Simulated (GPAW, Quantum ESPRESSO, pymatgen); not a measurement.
**FeAs2 (Lollingite): a ladder of relaxations against experiment**

The experiment: a structure determination of FeAs2 (Lollingite) (Acta Chemica Scandinavica A 28 996 1974; from the Crystallography Open Database) gives coordinates of symmetry Pnnm and, in the standard setting, a = 5.3012 Å, b = 5.9858 Å, c = 2.8822 Å; the temperature isn't stated. Of 1 other database entry left by a screen for date, conditions and known doubts (one for each paper, copies merged, outliers from papers on other subjects dropped), 1 agrees within 0.3 % on the edges; its volume differs by -0.1 %. The paper may order the axes otherwise. The runs start from another database entry of the same phase, not among these (a = 5.2684 Å, b = 5.9631 Å, c = 2.9007 Å). The calculations give a static lattice, without the thermal and zero-point expansion that the measured cell holds, so a cell somewhat smaller than measured can be the better one. How near does each level of theory come, and at what cost?

Program: Quantum ESPRESSO 7.5. Level of theory: plane-wave DFT, scalar-relativistic, without spin-orbit coupling; levels PBEsol, LDA, vdW-DF-cx and PBEsol-D3(BJ), program as each step says. Results are calculated unless marked as measured.

## Step 1: Starting point

The structure is orthorhombic, space group Pnnm (No. 58). The conventional cell has a = 5.268 Å, b = 5.963 Å, c = 2.901 Å, α = 90.00°, β = 90.00°, γ = 90.00°. Nearest to Fe lie 6 As at 2.36 to 2.38 Å. Nearest to As lie 3 Fe at 2.36 to 2.38 Å and 1 As at 2.47 Å. Farther neighbours are not listed.

## Step 2: PBEsol, the base run (Quantum ESPRESSO, GBRV 1.5 ultrasoft)

PBEsol is the base level; it sets the cell against which the other runs are read. The cutoff is 544 eV.

Input file pw.in:

```
&control
  calculation = 'vc-relax'
  pseudo_dir = './'
  outdir = './tmp'
  disk_io = 'none'
  tstress = .true.
  tprnfor = .true.
  forc_conv_thr = 3.89e-04
  etot_conv_thr = 1.0e-4
  nstep = 60
/
&system
  ibrav = 0
  nat = 6
  ntyp = 2
  ecutwfc = 40
  ecutrho = 240
  occupations = 'smearing'
  smearing = 'fd'
  degauss = 0.00367
  nspin = 2
  starting_magnetization(1) = 0.60
/
&electrons
  conv_thr = 3.0e-08
  mixing_beta = 0.4
  electron_maxstep = 120
/
&ions
/
&cell
  press_conv_thr = 0.15
/
ATOMIC_SPECIES
  Fe 55.845 fe_pbesol_v1.5.uspp.F.UPF
  As 74.922 as_pbesol_v1.uspp.F.UPF
CELL_PARAMETERS angstrom
  5.26840000 0.00000000 0.00000000
  0.00000000 5.96310000 0.00000000
  0.00000000 0.00000000 2.90070000
ATOMIC_POSITIONS crystal
  Fe 0.00000000 0.00000000 0.00000000
  Fe 0.50000000 0.50000000 0.50000000
  As 0.17660000 0.36380000 0.00000000
  As 0.82340000 0.63620000 0.00000000
  As 0.67660000 0.13620000 0.50000000
  As 0.32340000 0.86380000 0.50000000
K_POINTS automatic
  6 6 11 0 0 0
```

On the command line:

```sh
> OMP_NUM_THREADS=1 mpirun -n 8 pw.x -nk 8 -in pw.in > pw.x.log
```

What it wrote:

```text
Program PWSCF v.7.5 starts

     This program is part of the open-source Quantum ESPRESSO suite
     for quantum simulation of materials; please cite
         "P. Giannozzi et al., J. Phys.:Condens. Matter 21 395502 (2009);
         "P. Giannozzi et al., J. Phys.:Condens. Matter 29 465901 (2017);
         "P. Giannozzi et al., J. Chem. Phys. 152 154105 (2020);
          URL
     in publications or presentations arising from this work. More details at

     Parallel version (MPI & OpenMP), running on       8 processor cores
     Number of MPI processes:                 8
     Threads/MPI process:                     1

     MPI processes distributed on     1 nodes
     31473 MiB available memory on the printing compute node when the environment starts

     Current dimensions of program PWSCF are:
     Max number of different atomic species (ntypx) = 10
     Max number of k-points (npk) =  40000
     Max angular momentum in pseudopotentials (lmaxx) =  4
     Message from routine setup:
     using ibrav=0 with symmetry is DISCOURAGED, use correct ibrav instead

     K-points division:     npool     =       8
     Subspace diagonalization in iterative solution of the eigenvalue problem:
     a serial algorithm will be used

     G-vector sticks info
     --------------------
     sticks:   dense  smooth     PW     G-vecs:    dense   smooth      PW
     Sum        2139    1429    439                38585    20987    3547

     Using Slab Decomposition

     bravais-lattice index     =            0
     lattice parameter (alat)  =       9.9558  a.u.
     unit-cell volume          =     614.9648 (a.u.)^3
     number of atoms/cell      =            6
     number of atomic types    =            2
     number of electrons       =        52.00
     number of Kohn-Sham states=           31
     kinetic-energy cutoff     =      40.0000  Ry
     charge density cutoff     =     240.0000  Ry
     scf convergence threshold =      3.0E-08
     mixing beta               =       0.4000
     number of iterations used =            8  plain     mixing
     energy convergence thresh.=      1.0E-04
     force convergence thresh. =      3.9E-04
     press convergence thresh. =      1.5E-01
     Exchange-correlation= SLA  PW   PSX  PSC
                           (   1   4  10   8   0   0   0)
     nstep                     =           60

     celldm(1)=   9.955833  celldm(2)=   0.000000  celldm(3)=   0.000000
     celldm(4)=   0.000000  celldm(5)=   0.000000  celldm(6)=   0.000000

     crystal axes: (cart. coord. in units of alat)
               a(1) = (   1.000000   0.000000   0.000000 )
               a(2) = (   0.000000   1.131862   0.000000 )
               a(3) = (   0.000000   0.000000   0.550585 )

     reciprocal axes: (cart. coord. in units 2 pi/alat)
               b(1) = (  1.000000  0.000000  0.000000 )
               b(2) = (  0.000000  0.883500  0.000000 )
               b(3) = (  0.000000  0.000000  1.816251 )

     PseudoPot. # 1 for Fe read from file:
     ./fe_pbesol_v1.5.uspp.F.UPF
     Pseudo is Ultrasoft + core correction, Zval = 16.0
     Generated by new atomic code, or converted to UPF format
     Using radial grid of  861 points,  6 beta functions with:
                l(1) =   0
                l(2) =   0
                l(3) =   1
                l(4) =   1
                l(5) =   2
                l(6) =   2
     Q(r) pseudized with  8 coefficients,  rinner =    1.000   1.000   1.000
                                                       1.000   1.000

     PseudoPot. # 2 for As read from file:
     ./as_pbesol_v1.uspp.F.UPF
     Pseudo is Ultrasoft + core correction, Zval =  5.0
     Generated by new atomic code, or converted to UPF format
     Using radial grid of  875 points,  6 beta functions with:
                l(1) =   0
                l(2) =   0
                l(3) =   1
                l(4) =   1
[...]
Q(r) pseudized with  8 coefficients,  rinner =    1.300   1.300   1.300
                                                       1.300   1.300

     atomic species   valence    mass     pseudopotential
     Fe               16.00    55.84500     Fe( 1.00)
     As                5.00    74.92200     As( 1.00)

     Starting magnetic structure
     atomic species   magnetization
     Fe              0.600
     As              0.000

      8 Sym. Ops., with inversion, found ( 4 have fractional translation)

   Cartesian axes

     site n.     atom                  positions (alat units)
         1        Fe     tau(   1) = (   0.0000000   0.0000000   0.0000000  )
         2        Fe     tau(   2) = (   0.5000000   0.5659308   0.2752923  )
         3        As     tau(   3) = (   0.1766000   0.4117713   0.0000000  )
         4        As     tau(   4) = (   0.8234000   0.7200904   0.0000000  )
         5        As     tau(   5) = (   0.6766000   0.1541596   0.2752923  )
         6        As     tau(   6) = (   0.3234000   0.9777021   0.2752923  )

     number of k points=    96  Fermi-Dirac smearing, width (Ry)=  0.0037
     [... k-point list left out ...]

     Dense  grid:    38585 G-vectors     FFT dimensions: (  50,  60,  30)

     Smooth grid:    20987 G-vectors     FFT dimensions: (  48,  48,  24)

[...]
Starting magnetic structure
     atomic species   magnetization
     Fe             -0.000
     As              0.000

      8 Sym. Ops., with inversion, found ( 4 have fractional translation)

   Cartesian axes

     site n.     atom                  positions (alat units)
         1        Fe     tau(   1) = (   0.0000000   0.0000000   0.0000000  )
         2        Fe     tau(   2) = (   0.4986558   0.5616868   0.2702064  )
         3        As     tau(   3) = (   0.1788590   0.4047443  -0.0000000  )
         4        As     tau(   4) = (   0.8184526   0.7186293  -0.0000000  )
         5        As     tau(   5) = (   0.6775148   0.1569425   0.2702064  )
         6        As     tau(   6) = (   0.3197968   0.9664310   0.2702064  )

     number of k points=    96  Fermi-Dirac smearing, width (Ry)=  0.0037
     [... k-point list left out ...]

     Dense  grid:    37517 G-vectors     FFT dimensions: (  50,  60,  30)

     Smooth grid:    20359 G-vectors     FFT dimensions: (  40,  48,  24)

     Estimated max dynamical RAM per process >      92.61 MB

     Estimated total dynamical RAM >     612.69 MB

     Check: negative core charge=   -0.000007
     Generating pointlists ...

     Initial potential from superposition of free atoms

     starting charge      49.9991, renormalised to      52.0000
     Starting wfcs are   42 randomized atomic wfcs

[...]
per-process dynamical memory:    70.9 Mb

     Self-consistent Calculation

[...]
c_bands:  1 eigenvalues not converged
     c_bands:  1 eigenvalues not converged
     c_bands:  1 eigenvalues not converged
     c_bands:  1 eigenvalues not converged
     c_bands:  1 eigenvalues not converged
     c_bands:  1 eigenvalues not converged
     c_bands:  1 eigenvalues not converged
[...]
c_bands:  1 eigenvalues not converged
[...]
total energy              =    -660.46715245 Ry
[...]
iteration #  8     ecut=    40.00 Ry     beta= 0.40
     Davidson diagonalization with overlap
     ethr =  3.95E-08,  avg # of iterations =  4.0

     total cpu time spent up to now is      456.0 secs

     total energy              =    -660.46715615 Ry
     estimated scf accuracy    <       0.00004187 Ry

     total magnetization       =    -0.00 Bohr mag/cell
     absolute magnetization    =     0.00 Bohr mag/cell

     iteration #  9     ecut=    40.00 Ry     beta= 0.40
     Davidson diagonalization with overlap
     ethr =  3.95E-08,  avg # of iterations =  2.4

     total cpu time spent up to now is      459.3 secs

     total energy              =    -660.46716157 Ry
     estimated scf accuracy    <       0.00000008 Ry

     total magnetization       =    -0.00 Bohr mag/cell
     absolute magnetization    =     0.00 Bohr mag/cell

     iteration # 10     ecut=    40.00 Ry     beta= 0.40
     Davidson diagonalization with overlap
     ethr =  1.50E-10,  avg # of iterations = 10.0

     total cpu time spent up to now is      468.9 secs

     total energy              =    -660.46716214 Ry
     estimated scf accuracy    <       0.00000024 Ry

     total magnetization       =    -0.00 Bohr mag/cell
     absolute magnetization    =     0.00 Bohr mag/cell

     iteration # 11     ecut=    40.00 Ry     beta= 0.40
     Davidson diagonalization with overlap
     ethr =  1.50E-10,  avg # of iterations =  3.2

     total cpu time spent up to now is      472.4 secs

     total energy              =    -660.46716216 Ry
     estimated scf accuracy    <          2.1E-09 Ry

     total magnetization       =    -0.00 Bohr mag/cell
     absolute magnetization    =     0.00 Bohr mag/cell

     iteration # 12     ecut=    40.00 Ry     beta= 0.40
     Davidson diagonalization with overlap
     ethr =  3.99E-12,  avg # of iterations =  4.1

     Magnetic moment per site  (integrated on atomic sphere of radius R)
[...]
atom   2 (R=0.183)  charge= 14.2604  magn= -0.0000
     atom   3 (R=0.183)  charge=  2.4092  magn=  0.0000
     atom   4 (R=0.183)  charge=  2.4092  magn=  0.0000
     atom   5 (R=0.183)  charge=  2.4092  magn=  0.0000
     atom   6 (R=0.183)  charge=  2.4092  magn=  0.0000

     total cpu time spent up to now is      476.2 secs

     End of self-consistent calculation
     [... eigenvalues left out ...]
     the Fermi energy is    12.1000 ev

!    total energy              =    -660.46716216 Ry
     estimated scf accuracy    <          2.0E-10 Ry
     smearing contrib. (-TS)   =      -0.00016590 Ry
     internal energy E=F+TS    =    -660.46699627 Ry

     The total energy is F=E-TS. E is the sum of the following terms:
     one-electron contribution =    -372.44139537 Ry
     hartree contribution      =     212.72022220 Ry
     xc contribution           =    -183.38247420 Ry
     ewald contribution        =    -317.36334889 Ry

     total magnetization       =    -0.00 Bohr mag/cell
     absolute magnetization    =     0.00 Bohr mag/cell

     convergence has been achieved in  12 iterations

     Forces acting on atoms (cartesian axes, Ry/au):

[...]
atom    2 type  1   force =     0.00000000    0.00000000   -0.00000000
     atom    3 type  2   force =    -0.00000001   -0.00000716    0.00000000
     atom    4 type  2   force =     0.00000001    0.00000716    0.00000000
     atom    5 type  2   force =    -0.00000001    0.00000716   -0.00000000
     atom    6 type  2   force =     0.00000001   -0.00000716   -0.00000000

     Total force =     0.000014     Total SCF correction =     0.000002
     SCF correction compared to forces is large: reduce conv_thr to get better values

     Computing stress (Cartesian axis) and pressure

          total   stress  (Ry/bohr**3)                   (kbar)     P=        0.24
   0.00000125   0.00000000   0.00000000            0.18        0.00        0.00
   0.00000000   0.00000160   0.00000000            0.00        0.24        0.00
   0.00000000   0.00000000   0.00000202            0.00        0.00        0.30

     Message from routine punch:
     Nothing written, as per user request (disk_io='none')

     [... timings left out ...]
=------------------------------------------------------------------------------=
   JOB DONE.
=------------------------------------------------------------------------------=
```

Run time: 8 min. Hardware: 8 MPI ranks of Arm Neoverse V1, shared host; peak memory 0.98 GiB.

The steps of the relaxation:

```csv
step,energy less that of the first step (eV),largest force (eV/Å),volume (Å³)
1,0.0000,0.4410,91.13
2,-0.0460,0.2846,89.26
3,-0.0589,0.1129,88.40
4,-0.0610,0.0402,88.39
5,-0.0615,0.0098,88.53
6,-0.0615,0.0059,88.54
7,-0.0615,0.0015,88.55
8,-0.0615,0.0006,88.54
9,-0.0615,0.0000,88.54
10,-0.0615,0.0000,88.54
11,-0.0603,0.0002,88.54
```

```
conventional cell, symmetrised  before  after  change
                         a (Å)   5.268  5.254  -0.3 %
                         b (Å)   5.963  5.918  -0.7 %
                         c (Å)   2.901  2.847  -1.8 %
              volume (Å³/atom)   15.19  14.76  -2.8 %
```

The atoms that moved most (Å, as changes of fractional coordinates times the final cell):

| atom | dx | dy | dz | length |
| --- | --- | --- | --- | --- |
| As5 | 0.014 | 0.021 | 0.000 | 0.025 |
| As3 | 0.014 | -0.021 | 0.000 | 0.025 |
| As4 | -0.014 | 0.021 | 0.000 | 0.025 |
| As6 | -0.014 | -0.021 | 0.000 | 0.025 |

The relaxed structure:

```xyz
6
Lattice="5.2542 0.0000 0.0000 0.0000 5.9184 0.0000 0.0000 0.0000 2.8471" Properties=species:S:1:pos:R:3 pbc="T T T"
Fe    0.0000    0.0000    0.0000
Fe    2.6271    2.9592    1.4236
As    0.9423    2.1324    0.0000
As    4.3119    3.7860    0.0000
As    3.5694    0.8268    1.4236
As    1.6848    5.0915    1.4236
```

Quantum ESPRESSO ends a cell relaxation with one calculation on a basis chosen anew, whose energy isn't comparable with those of the walk. The program keeps the symmetry of the start, so no distortion to lower symmetry was tested.

Conventional cell: a = 5.2542 Å (-0.89 %), b = 5.9184 Å (-1.13 %), c = 2.8471 Å (-1.22 %); volume 14.756 Å³ an atom; the starting moments died out.

PBEsol: volume error -3.2 %.

## Step 3: LDA

The local density approximation comes next; it usually gives cells that are too small.

pw.in: that of step 2 with these lines changed.

```diff
@@ -34,4 +34,4 @@
 ATOMIC_SPECIES
-  Fe 55.845 fe_pbesol_v1.5.uspp.F.UPF
-  As 74.922 as_pbesol_v1.uspp.F.UPF
+  Fe 55.845 fe_lda_v1.5.uspp.F.UPF
+  As 74.922 as_lda_v1.uspp.F.UPF
 CELL_PARAMETERS angstrom
```

What it wrote:

```text
[banner, memory and clock lines left out]
Program PWSCF v.7.5 starts

          URL

     Message from routine setup:
     using ibrav=0 with symmetry is DISCOURAGED, use correct ibrav instead

     G-vector sticks info

     bravais-lattice index     =            0
     lattice parameter (alat)  =       9.9558  a.u.
     unit-cell volume          =     614.9648 (a.u.)^3
     number of atoms/cell      =            6
[...]
Computing stress (Cartesian axis) and pressure

          total   stress  (Ry/bohr**3)                   (kbar)     P=        0.22
[...]
0.00000000   0.00000097   0.00000000            0.00        0.14        0.00
   0.00000000   0.00000000   0.00000255            0.00        0.00        0.38

     Message from routine punch:
     Nothing written, as per user request (disk_io='none')

     [... timings left out ...]
[key lines of the parts left out:]
!    total energy              =    -660.00790968 Ry
total magnetization       =     0.00 Bohr mag/cell
the Fermi energy is    12.2420 ev
convergence has been achieved in  14 iterations
```

Elapsed: 6.8 min, on 8 MPI ranks; peak memory 0.94 GiB.

Conventional cell: a = 5.2160 Å (-1.61 %), b = 5.8736 Å (-1.87 %), c = 2.8295 Å (-1.83 %); volume 14.448 Å³ an atom; the starting moments died out.

LDA: volume error -5.2 %, against -3.2 % for PBEsol; the edges move by 0.76 % at most.

[end of part 1 of 2]

[Logs are printed without paths, hosts, clocks, repeated set-up lines and the standing remarks that a program may print on its own settings, such as how far it seeks lower states.]

[Hosts, paths, dates, database ids (printed as entryN), source tags and the programs' standing remarks are cut or masked in the printed files.]

[Quantum ESPRESSO's closing line is left out.]
